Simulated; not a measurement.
# ZnAu (Pm-3m): phonons and vibrational spectra

Task: relax ZnAu (Pm-3m), then find its harmonic phonons.

Method: DFT PBEsol, scalar-relativistic, plane waves, PAW; PAW set soft_1.

### 1. Set-up

Symmetry: Pm-3m, No. 221, cubic system. The conventional cell has a = 3.147 Å, b = 3.147 Å, c = 3.147 Å, α = 90.00°, β = 90.00°, γ = 90.00°. Nearest to Zn lie 8 Au at 2.73 Å. Nearest to Au lie 8 Zn at 2.73 Å. Farther neighbours are not listed.

As a file:

```cif
data_structure
_symmetry_space_group_name_H-M 'Pm-3m'
_symmetry_Int_Tables_number 221
_cell_length_a 3.1470
_cell_length_b 3.1470
_cell_length_c 3.1470
_cell_angle_alpha 90.000
_cell_angle_beta 90.000
_cell_angle_gamma 90.000
_cell_volume 31.17
loop_
_atom_site_label
_atom_site_type_symbol
_atom_site_symmetry_multiplicity
_atom_site_Wyckoff_symbol
_atom_site_fract_x
_atom_site_fract_y
_atom_site_fract_z
_atom_site_occupancy
Zn1 Zn 1 b 0.50000 0.50000 0.50000 1
Au1 Au 1 a 0.00000 0.00000 0.00000 1
```

### 2. Relaxation

Harmonic phonons are second derivatives at a point where the forces vanish, and they are wanted at zero stress, so atoms and cell are relaxed first.

input.yaml reads:

```yaml
crystal:
  lattice:
    - [3.147, 0.0, 0.0]
    - [0.0, 3.147, 0.0]
    - [0.0, 0.0, 3.147]
  atoms:
    - { symbol: Zn, position: [0.5, 0.5, 0.5] }
    - { symbol: Au, position: [0.0, 0.0, 0.0] }
kpoints:
  mp_grid: { grid: [16, 16, 16] }
hamiltonian:
  xc: pbesol
  pseudopotentials: { kind: paw, paw: { folder: soft_1 }, xc_functional: pbe }
scf:
  occupations: { method: gaussian, width: 0.1 }
output:
  forces: true
  stress: true
  eigenvalues: true
relax:
  adjacent_minimum: "off"
  f_tol: 0.005
  max_steps: 80
  cell: { stress_tol: 0.05 }
```

Started as:

```
$ dft run input.yaml --threads 4 --pin off --max-ram 7168MiB --backend cpu --events-out ev --progress --plain --runs-dir out
```

Numbers of over 12 decimals in the logs are rounded to 6 here.

Output:

```text
Engine: dft, aarch64-unknown-linux-gnu
Pseudopotentials: kind: paw
Pseudopotential: Zn, paw, valence charge 12, recommended cutoff 420 eV (normal), soft_1/Zn.paw
Pseudopotential: Au, paw, valence charge 19, recommended cutoff 420 eV (normal), soft_1/Au.paw
Functional definition: PBEsol
  exchange = pbesol_x
  correlation = pbesol_c
Crystal: 2 atoms, lattice volume = 31.167 Å³
Basis set: ecut = 420 eV, 619 PW (Γ), exchange–correlation on 48×48×48 points (8 copies of the dense FFT grid, shifted against one another)
Bands: 20, of which v1, the nominal top of the filled ones, is band 16 counted from 1 (15 counted from 0)
Symmetry: 48 space group operations
Space group: Pm-3m (ITA 221), of the structure as read, at distance tolerance 3.1e-5 Å
k-points: 165 of 4096
Non-local potential: Zn, projectors of the file, l = 0: 2, l = 1: 2, l = 2: 3, l = 3: 1
Non-local potential: Au, projectors of the file, l = 0: 3, l = 1: 2, l = 2: 2, l = 3: 1
PAW form: soft (Blöchl's): semilocal exchange-correlation on the pseudo side does not see the compensation charge
PAW frozen core: Zn, regenerated for the run's functional, and the local potential with it (the file was generated under x = pbe(κ = 0.804, μ = 0.219515), c = pbe(β = 0.066725))
PAW frozen core: Au, regenerated for the run's functional, and the local potential with it (the file was generated under x = pbe(κ = 0.804, μ = 0.219515), c = pbe(β = 0.066725))
PAW one-centre angular grid: Zn, 590 points (default); XC on 64 Gauss nodes
PAW one-centre angular grid: Au, 590 points (default); XC on 64 Gauss nodes
Initial density: superposition of atomic densities (chi_scale 0.1, normalization cell, long waves kept (reshape's long-wave potential 0.00 eV rms))
Initial wavefunctions: pseudopotential atomic-orbital guess
Functional: x = pbesol(κ = 0.804, μ = 0.123457), c = pbesol(β = 0.046)
SCF iter   1: F=—  HF=-16293.026518 eV  |F-HF|=—  |Δ(HF+E_count)|=         —  Δρ=1.69e-1  dr2=1.15e1  ethr=3.10e-3  ⟨swp⟩=5.0  Hψ=15493  notcnv=0
preconditioner: auto → none  [metal: Δε(μ)=0.023 eV  Ē_g=13.112 eV  σ=0.100 eV  W_gap=0.13  n_scr=6 (ndim 8)  ℏωp=31.9 eV  f_vac=0.000  D(μ)=0.68/eV (n_scr^D=0)  sad-step TF]
SCF iter   2: F=—  HF=-16291.482590 eV  |F-HF|=—  |Δ(HF+E_count)|=    1.54e0  Δρ=9.81e-2  dr2=4.83e0  ethr=3.10e-3  ⟨swp⟩=2.3  Hψ=7215  notcnv=0  defer=59
SCF iter   3: F=—  HF=-16290.379670 eV  |F-HF|=—  |Δ(HF+E_count)|=    1.10e0  Δρ=4.29e-2  dr2=3.44e-1  ethr=3.10e-3  ⟨swp⟩=3.0  Hψ=6991  notcnv=0  defer=60
SCF iter   4: F=—  HF=-16290.193640 eV  |F-HF|=—  |Δ(HF+E_count)|=   1.86e-1  Δρ=1.85e-2  dr2=4.37e-2  ethr=1.11e-3  ⟨swp⟩=2.4  Hψ=7236  notcnv=0  defer=72
SCF iter   5: F=—  HF=-16290.196713 eV  |F-HF|=—  |Δ(HF+E_count)|=   3.07e-3  Δρ=3.61e-3  dr2=2.47e-3  ethr=1.41e-4  ⟨swp⟩=2.0  Hψ=6862  notcnv=0  defer=73
SCF iter   6: F=—  HF=-16290.196688 eV  |F-HF|=—  |Δ(HF+E_count)|=   2.47e-5  Δρ=3.28e-4  dr2=4.58e-5  ethr=7.95e-6  ⟨swp⟩=2.9  Hψ=5998  notcnv=0  defer=73
SCF iter   7: F=—  HF=-16290.196676 eV  |F-HF|=—  |Δ(HF+E_count)|=   1.19e-5  Δρ=6.74e-5  dr2=6.87e-7  ethr=1.48e-7  ⟨swp⟩=2.1  Hψ=4420  notcnv=0  defer=73
SCF iter   8: F=-16290.196677 eV  HF=-16290.196677 eV  |F-HF|=9.06e-9  |Δ(HF+E_count)|=   2.19e-7  Δρ=6.47e-6  dr2=1.09e-8  ethr=3.23e-10  ⟨swp⟩=8.1  Hψ=16271  notcnv=0
SCF 1 converged in 8 iterations: F = -16290.196677 eV  dr2 = 1.09e-8
  greatest PAW one-centre occupation: 1.000 electrons in one spin orbital (limit 2), on the Au atom at site 1 (counted from 0), in its partial waves of l = 0
relax step   1: F+E_penalty+E_count = -16290.19667670 eV  Δ(F+E_penalty+E_count) = +0.000e0 eV  max|allowed force component| = 3.031e-29 eV/Å  Δτ_max = 0.0000 Å  P = -2.492 GPa  Ω = 31.167 Å³  (8 SCF iters, dr2 threshold 1.00e-7 eV, accepted)
Crystal: 2 atoms, lattice volume = 30.279 Å³
Initial density: handed on by an earlier stage of this run
Initial wavefunctions: those handed on with the density
iter 1 solved again at ethr=2.15e-5 eV; its pass at ethr=3.10e-3 eV (dr2=6.66e-3 eV) is discarded
SCF iter   1: F=—  HF=-16290.202123 eV  |F-HF|=—  |Δ(HF+E_count)|=         —  Δρ=3.68e-3  dr2=6.69e-3  ethr=2.15e-5  ⟨swp⟩=1.1  Hψ=17342  notcnv=0
preconditioner: auto → none  [metal: Δε(μ)=0.087 eV  Ē_g=12.929 eV  σ=0.100 eV  W_gap=0.39  n_scr=6 (ndim 8)  ℏωp=32.4 eV  f_vac=0.000  D(μ)=0.44/eV (n_scr^D=0)]
SCF iter   2: F=—  HF=-16290.200983 eV  |F-HF|=—  |Δ(HF+E_count)|=   1.14e-3  Δρ=3.15e-3  dr2=2.57e-3  ethr=2.15e-5  ⟨swp⟩=2.4  Hψ=5105  notcnv=0
SCF iter   3: F=—  HF=-16290.200243 eV  |F-HF|=—  |Δ(HF+E_count)|=   7.40e-4  Δρ=6.73e-4  dr2=7.14e-5  ethr=8.30e-6  ⟨swp⟩=2.3  Hψ=5084  notcnv=0
SCF iter   4: F=—  HF=-16290.200228 eV  |F-HF|=—  |Δ(HF+E_count)|=   1.55e-5  Δρ=3.17e-4  dr2=1.34e-5  ethr=2.30e-7  ⟨swp⟩=2.3  Hψ=6193  notcnv=0
SCF iter   5: F=—  HF=-16290.200225 eV  |F-HF|=—  |Δ(HF+E_count)|=   2.85e-6  Δρ=5.72e-5  dr2=3.59e-7  ethr=4.32e-8  ⟨swp⟩=2.0  Hψ=4381  notcnv=0
SCF iter   6: F=-16290.200225 eV  HF=-16290.200225 eV  |F-HF|=7.04e-9  |Δ(HF+E_count)|=   2.01e-7  Δρ=6.28e-6  dr2=9.64e-9  ethr=6.45e-10  ⟨swp⟩=5.5  Hψ=14023  notcnv=0
SCF 2 converged in 6 iterations: F = -16290.200225 eV  dr2 = 9.64e-9
relax step   2: F+E_penalty+E_count = -16290.20022485 eV  Δ(F+E_penalty+E_count) = -3.548e-3 eV  max|allowed force component| = 9.006e-30 eV/Å  Δτ_max = 0.0000 Å  P = +1.542 GPa  Ω = 30.279 Å³  energy of the carried Pulay correction = +5.622e-4 eV  (6 SCF iters, dr2 threshold 2.00e-7 eV, accepted)
Crystal: 2 atoms, lattice volume = 30.612 Å³
iter 1 solved again at ethr=2.33e-6 eV; its pass at ethr=3.10e-3 eV (dr2=7.22e-4 eV) is discarded
SCF iter   1: F=—  HF=-16290.201808 eV  |F-HF|=—  |Δ(HF+E_count)|=         —  Δρ=1.40e-3  dr2=9.82e-4  ethr=2.33e-6  ⟨swp⟩=2.0  Hψ=17270  notcnv=0
preconditioner: auto → none  [metal: Δε(μ)=0.048 eV  Ē_g=12.849 eV  σ=0.100 eV  W_gap=0.26  n_scr=6 (ndim 8)  ℏωp=32.2 eV  f_vac=0.000  D(μ)=0.46/eV (n_scr^D=0)]
SCF iter   2: F=—  HF=-16290.201649 eV  |F-HF|=—  |Δ(HF+E_count)|=   1.59e-4  Δρ=1.21e-3  dr2=3.84e-4  ethr=2.33e-6  ⟨swp⟩=2.4  Hψ=5367  notcnv=0
SCF iter   3: F=—  HF=-16290.201537 eV  |F-HF|=—  |Δ(HF+E_count)|=   1.11e-4  Δρ=2.56e-4  dr2=1.07e-5  ethr=1.24e-6  ⟨swp⟩=2.4  Hψ=5058  notcnv=0
SCF iter   4: F=—  HF=-16290.201531 eV  |F-HF|=—  |Δ(HF+E_count)|=   6.26e-6  Δρ=1.19e-4  dr2=1.94e-6  ethr=3.47e-8  ⟨swp⟩=2.0  Hψ=5574  notcnv=0
SCF iter   5: F=-16290.201530 eV  HF=-16290.201530 eV  |F-HF|=2.62e-8  |Δ(HF+E_count)|=   4.30e-7  Δρ=2.20e-5  dr2=5.42e-8  ethr=6.45e-10  ⟨swp⟩=3.8  Hψ=14362  notcnv=0
SCF 3 converged in 5 iterations: F = -16290.201530 eV  dr2 = 5.42e-8
relax step   3: F+E_penalty+E_count = -16290.20153047 eV  Δ(F+E_penalty+E_count) = -1.306e-3 eV  max|allowed force component| = 1.045e-29 eV/Å  Δτ_max = 0.0000 Å  P = -0.063 GPa  Ω = 30.612 Å³  energy of the carried Pulay correction = +3.479e-4 eV  (5 SCF iters, dr2 threshold 2.00e-7 eV, accepted)
[...]
relax step   4: F+E_penalty+E_count = -16290.20154155 eV  Δ(F+E_penalty+E_count) = -1.108e-5 eV  max|allowed force component| = 7.100e-30 eV/Å  Δτ_max = 0.0000 Å  P = -0.001 GPa  Ω = 30.599 Å³  energy of the carried Pulay correction = +3.563e-4 eV  (4 SCF iters, dr2 threshold 9.94e-9 eV, accepted)
Initial wavefunctions: pseudopotential atomic-orbital guess (no wavefunctions were taken with the density)
iter 1 solved again at ethr=1.08e-6 eV; its pass at ethr=3.10e-3 eV (dr2=3.34e-4 eV) is discarded
SCF iter   1: F=—  HF=-16290.201191 eV  |F-HF|=—  |Δ(HF+E_count)|=         —  Δρ=6.14e-5  dr2=3.77e-7  ethr=1.08e-6  ⟨swp⟩=2.7  Hψ=23454  notcnv=0
eigensolver tolerance schedule: the retry pair's looser diagonalisation over-reported the residual by 886.33 of it (diagonalisation noise at 0.45 of the residual, at the tolerance the schedule requests for it); recorded, not acted on — ethr = c·dr2/N_el stays at c = 1.0e-1
SCF iter   2: F=—  HF=-16290.201187 eV  |F-HF|=—  |Δ(HF+E_count)|=   4.04e-6  Δρ=6.63e-5  dr2=5.64e-7  ethr=1.22e-9  ⟨swp⟩=2.1  Hψ=5580  notcnv=0
SCF iter   3: F=—  HF=-16290.201188 eV  |F-HF|=—  |Δ(HF+E_count)|=   2.99e-7  Δρ=6.26e-5  dr2=6.93e-7  ethr=1.22e-9  ⟨swp⟩=2.0  Hψ=5160  notcnv=0
SCF iter   4: F=—  HF=-16290.201187 eV  |F-HF|=—  |Δ(HF+E_count)|=   3.21e-7  Δρ=5.84e-6  dr2=9.36e-9  ethr=1.22e-9  ⟨swp⟩=2.0  Hψ=5110  notcnv=0
SCF iter   5: F=—  HF=-16290.201187 eV  |F-HF|=—  |Δ(HF+E_count)|=   2.10e-9  Δρ=1.48e-6  dr2=2.68e-10  ethr=3.02e-11  ⟨swp⟩=2.0  Hψ=4192  notcnv=0
SCF iter   6: F=-16290.201187 eV  HF=-16290.201187 eV  |F-HF|=7.28e-12  |Δ(HF+E_count)|=  4.00e-11  Δρ=2.44e-7  dr2=1.09e-11  ethr=1.00e-12  ⟨swp⟩=5.0  Hψ=16181  notcnv=0
SCF 5 converged in 6 iterations: F = -16290.201187 eV  dr2 = 1.09e-11
relax step   5: F+E_penalty+E_count = -16290.20118741 eV  Δ(F+E_penalty+E_count) = +3.541e-4 eV  max|allowed force component| = 8.283e-30 eV/Å  Δτ_max = 0.0000 Å  P = +0.001 GPa  Ω = 30.599 Å³  stress off target by 9.36e-4 GPa  SCF on the basis re-selected at this cell (its energy is not comparable with the rows above)  (6 SCF iters)
basis re-selected at this cell: Δ(F+E_penalty+E_count) = +3.541e-4 eV, ΔP = +0.002 GPa vs the last step (what re-selecting the basis moved, of the pressure what is left beyond the Pulay correction that the steps carried, after the strain that the cell walked since its last selection, with what the two solves' SCF thresholds leave and, on support functions, any second-order correction that the steps lacked; it is no m [...]
SCF converged after 6 iterations
Free energy (F): -16290.201187 eV
Harris-Foulkes:  -16290.201187 eV  (|F-HF|=7.28e-12)
Internal energy: -16290.198902 eV  (E = F + TS)
E sigma→0 (E₀):  -16290.200045 eV
Entropy (-TS):   -0.002285 eV (-1.143 meV/atom)
Fermi energy:    17.224868 eV
--- Per-component energies (eV) ---
  E_band       = -163.193198
  E_kinetic    = 725.773769
  E_local      = -3431.217552  (includes V_loc(G=0)·N_el)
  E_nonlocal   = 920.284931
  E_hartree    = 1375.779148
  E_xc         = -292.871848
  E_vxc        = -313.777026  (∫ρ·V_xc dr)
  E_paw        = -11449.039264  (= ΣΔE_a)
  E_vpaw       = -815.816904  (= ΣTr[D̂ρ^β])
  E_aug_tail   = 0.001278  (compensation charges beyond the density's cutoff)
  E_ewald      = -4140.016248
  E_core_change = 1.106883  (= ΣΔE_core)
  E_smearing   = -0.002285  (= −TS)
  E_closure    = -0.000000  (closes the sum)
  Σ components = -16290.201187   (vs F -16290.201187, Δ=0.00e0)
--- Forces (eV/Å), atoms counted from 1 ---
  atom   1  Zn    -0.00000000     0.00000000    -0.00000000
  atom   2  Au     0.00000000    -0.00000000     0.00000000
  max |Σ_I F_I| component: 1.50e-29 eV/Å
--- Stress (GPa, compression-positive) ---
        0.000936       0.000000      -0.000000
        0.000000       0.000936      -0.000000
       -0.000000      -0.000000       0.000936
  P = ⅓ Tr σ = 0.0009 GPa (0.009 kbar)
--- Band table (eV; the first three rows and the last of 165) ---
  k-point 0: bands = [... 12 lower, 13.4826, 13.4826, 13.4826, 22.1890, 22.1890, 22.1890, 26.2583, 29.4252]
  k-point 1: bands = [... 12 lower, 13.4259, 13.4259, 13.4761, 21.6153, 22.3248, 22.3248, 26.6318, 29.3455]
  k-point 2: bands = [... 12 lower, 13.2699, 13.2699, 13.4575, 20.3966, 22.7180, 22.7180, 27.1781, 29.1240]
  k-point 164: bands = [... 12 lower, 14.1315, 14.1315, 18.6430, 20.8623, 20.9690, 20.9690, 20.9690, 23.2010]
--- Relaxed structure (4 steps of the walk, 4 accepted, 1 SCFs on fresh bases) ---
  F+E_penalty+E_count = -16290.20118741 eV   max|allowed force component| = 8.283e-30 eV/Å   (the final SCF, on the basis selected at the relaxed cell)
  cell:  # Å, volume = 30.5987 Å³
    - [3.127768, 0.0, 0]
    - [0.0, 3.127768, 0]
    - [0, 0.0, 3.127768]
  atoms:
    - { symbol: Zn, position: [0.5, 0.5, 0.5] }
    - { symbol: Au, position: [0, 0, 0] }
```

It took 10 s on 4 threads of Arm Neoverse V1, shared host; peak memory 0.41 GiB.

The steps of the relaxation:

```
step  energy less that of the first step (eV)  largest force component (eV/Å)  pressure (GPa)  volume (Å³)
   1                                   0.0000                          0.0000           -2.49        31.17
   2                                  -0.0035                          0.0000            1.54        30.28
   3                                  -0.0049                          0.0000           -0.06        30.61
   4                                  -0.0049                          0.0000            0.00        30.60
  5*                                  -0.0045                          0.0000            0.00        30.60
```

Relaxation steps marked * repeat the geometry before them on a plane-wave basis chosen anew for their cell, so energy and pressure can jump there.

The run keeps the 48 symmetry operations that it works with, so distortions that break them were not tested.

```
conventional cell, symmetrised  before  after  change
                         a (Å)   3.147  3.128  -0.6 %
                         b (Å)   3.147  3.128  -0.6 %
                         c (Å)   3.147  3.128  -0.6 %
              volume (Å³/atom)   15.58  15.30  -1.8 %
```

Final coordinates:

```cif
data_structure
_symmetry_space_group_name_H-M 'P 1'
_symmetry_Int_Tables_number 1
_cell_length_a 3.1278
_cell_length_b 3.1278
_cell_length_c 3.1278
_cell_angle_alpha 90.000
_cell_angle_beta 90.000
_cell_angle_gamma 90.000
_cell_volume 30.60
loop_
_atom_site_label
_atom_site_type_symbol
_atom_site_fract_x
_atom_site_fract_y
_atom_site_fract_z
_atom_site_occupancy
Zn1 Zn 0.50000 0.50000 0.50000 1
Au2 Au 0.00000 0.00000 0.00000 1
```

This step gave:

```yaml
pressure: 9.36e-4 GPa
volume_per_atom: 15.30 Å³
gap_on_the_k_mesh: 0 eV
```

In this step the volume went from 15.58 to 15.30 Å³/atom.

### 3. Relaxing to small forces for the phonons

Phonons need a cell at rest on their own settings, so the relaxation is repeated with tight tolerances on forces and stress, using the mesh and the filling of the phonon run that follows.

input.yaml, the sections that differ from step 2:

```yaml
crystal:
  lattice:
    - [3.1277681606, 0.0, 0.0]
    - [0.0, 3.1277681606, 0.0]
    - [0.0, 0.0, 3.1277681606]
  atoms:
    - { symbol: Zn, position: [0.5, 0.5, 0.5] }
    - { symbol: Au, position: [0.0, 0.0, 0.0] }
scf:
  occupations: { method: methfessel_paxton, width: 0.2 }
output:
  forces: true
  stress: true
  eigenvalues: true
  write_density: true
  write_potential: true
  elf: true
  volumetric_format: npy
relax:
  adjacent_minimum: "off"
  f_tol: 0.001
  max_steps: 60
  cell: { stress_tol: 0.01 }
# kpoints, hamiltonian: as in step 2
```

Output:

```text
[...]
Crystal: 2 atoms, lattice volume = 30.599 Å³
Basis set: ecut = 420 eV, 619 PW (Γ), exchange–correlation on 48×48×48 points (8 copies of the dense FFT grid, shifted against one another)
Bands: 20, of which v1, the nominal top of the filled ones, is band 16 counted from 1 (15 counted from 0)
Symmetry: 48 space group operations
[...]
k-points: 165 of 4096
[...]
k-point 164: bands = [... 12 lower, 14.1318, 14.1318, 18.6430, 20.8624, 20.9690, 20.9690, 20.9690, 23.2011]
--- Relaxed structure (1 steps of the walk, 1 accepted, 1 SCFs on fresh bases) ---
[...]
cell:  # Å, volume = 30.5987 Å³
    - [3.1277681606, 0.0, 0.0]
    - [0.0, 3.1277681606, 0.0]
    - [0.0, 0.0, 3.1277681606]
  atoms:
    - { symbol: Zn, position: [0.500000, 0.500000, 0.500000] }
    - { symbol: Au, position: [0.0, 0.0, 0.0] }
[key lines of the parts left out:]
SCF converged after 6 iterations
Free energy (F): -16290.200061 eV
Fermi energy:    17.211237 eV
P = ⅓ Tr σ = 0.0053 GPa (0.053 kbar)
```

Elapsed: 4.9 s, on 4 threads; peak memory 0.41 GiB.

Little changed from the start: no atom moved by 0.005 Å and no cell edge by 0.1 %.

Numbers from this step:

```yaml
pressure: 0.005267 GPa
```

ELF in the ac plane at fractional y = 0.000, with atoms of Au within 0.2 Å of it. It is the smooth field of the valence electrons, not physical close to the nuclei.

Values, 16 rows by 16 columns:
```
0.79 0.72 0.59 0.52 0.46 0.36 0.26 0.22 0.20 0.22 0.26 0.36 0.46 0.52 0.59 0.72
0.62 0.59 0.53 0.48 0.42 0.33 0.26 0.22 0.21 0.22 0.26 0.33 0.42 0.48 0.53 0.59
0.53 0.52 0.48 0.43 0.36 0.29 0.25 0.23 0.22 0.23 0.25 0.29 0.36 0.43 0.48 0.52
0.47 0.46 0.42 0.36 0.30 0.27 0.25 0.24 0.22 0.24 0.25 0.27 0.30 0.36 0.42 0.46
0.37 0.36 0.33 0.29 0.27 0.26 0.25 0.23 0.23 0.23 0.25 0.26 0.27 0.29 0.33 0.36
0.27 0.26 0.26 0.25 0.25 0.25 0.23 0.22 0.22 0.22 0.23 0.25 0.25 0.25 0.26 0.26
0.21 0.22 0.22 0.23 0.24 0.23 0.22 0.22 0.21 0.22 0.22 0.23 0.24 0.23 0.22 0.22
0.20 0.20 0.21 0.22 0.22 0.23 0.22 0.21 0.20 0.21 0.22 0.23 0.22 0.22 0.21 0.20
0.21 0.22 0.22 0.23 0.24 0.23 0.22 0.22 0.21 0.22 0.22 0.23 0.24 0.23 0.22 0.22
0.27 0.26 0.26 0.25 0.25 0.25 0.23 0.22 0.22 0.22 0.23 0.25 0.25 0.25 0.26 0.26
0.37 0.36 0.33 0.29 0.27 0.26 0.25 0.23 0.23 0.23 0.25 0.26 0.27 0.29 0.33 0.36
0.47 0.46 0.42 0.36 0.30 0.27 0.25 0.24 0.22 0.24 0.25 0.27 0.30 0.36 0.42 0.46
0.53 0.52 0.48 0.43 0.36 0.29 0.25 0.23 0.22 0.23 0.25 0.29 0.36 0.43 0.48 0.52
0.62 0.59 0.53 0.48 0.42 0.33 0.26 0.22 0.21 0.22 0.26 0.33 0.42 0.48 0.53 0.59
0.79 0.72 0.59 0.52 0.46 0.36 0.26 0.22 0.20 0.22 0.26 0.36 0.46 0.52 0.59 0.72
0.87 0.79 0.62 0.53 0.47 0.37 0.27 0.21 0.20 0.21 0.27 0.37 0.47 0.53 0.62 0.79
```
Columns run along a (3.1 Å), rows up along c (3.1 Å). Atoms in or near the plane, at fractional coordinates: Au at (0.00, 0.00).

Valence density in the ac plane at fractional y = 0.000, with atoms of Au within 0.2 Å of it. It is the smooth field of the valence electrons, not physical close to the nuclei.

Ten even steps from '_' (0 e/Å³) to '@' (16 e/Å³):
```
%%##++--..______________..--++##
**++--::__________________::--++
----::..__________________..::--
....__________________________..
________________________________
________________________________
________________________________
________________________________
________________________________
________________________________
________________________________
....__________________________..
----::..__________________..::--
**++--::__________________::--++
%%##++--..______________..--++##
@@%%**--..______________..--**%%
```
Columns run along a (3.1 Å), rows up along c (3.1 Å). Atoms in or near the plane, at fractional coordinates: Au at (0.00, 0.00).

Electrostatic potential energy in the ac plane at fractional y = 0.000, with atoms of Au within 0.2 Å of it. With pseudopotentials it is smooth inside the atoms' cores, unlike the true potential.

Ten even steps from '_' (-33 eV) to '@' (19 eV):
```
______..--##@@@@@@@@@@##--..____
______::++##@@@@@@@@@@##++::____
__..::==**%%@@@@@@@@@@%%**==::..
----++**%%@@@@@@@@@@@@@@%%**++--
**####%%@@@@@@@@@@@@@@@@@@%%####
@@@@@@@@@@@@@@@@@@@@@@@@@@@@@@@@
@@@@@@@@@@@@@@@@@@@@@@@@@@@@@@@@
@@@@@@@@@@@@@@@@@@@@@@@@@@@@@@@@
@@@@@@@@@@@@@@@@@@@@@@@@@@@@@@@@
@@@@@@@@@@@@@@@@@@@@@@@@@@@@@@@@
**####%%@@@@@@@@@@@@@@@@@@%%####
----++**%%@@@@@@@@@@@@@@%%**++--
__..::==**%%@@@@@@@@@@%%**==::..
______::++##@@@@@@@@@@##++::____
______..--##@@@@@@@@@@##--..____
________--**@@@@@@@@@@**--______
```
Columns run along a (3.1 Å; values clipped at the 3rd and 97th percentile), rows up along c (3.1 Å). Atoms in or near the plane, at fractional coordinates: Au at (0.00, 0.00).

The forces vanish by symmetry and the pressure is 0.005 GPa, within the tolerances set. The cell now holds 15.30 Å³/atom.

(Part 1 of 2 ends here.)

[Logs are printed without paths, hosts, clocks, repeated set-up lines and the standing remarks that a program may print on its own settings, such as how far it seeks lower states.]

[Hosts, paths, dates, database ids (printed as entryN), source tags and the programs' standing remarks are cut or masked in the printed files.]
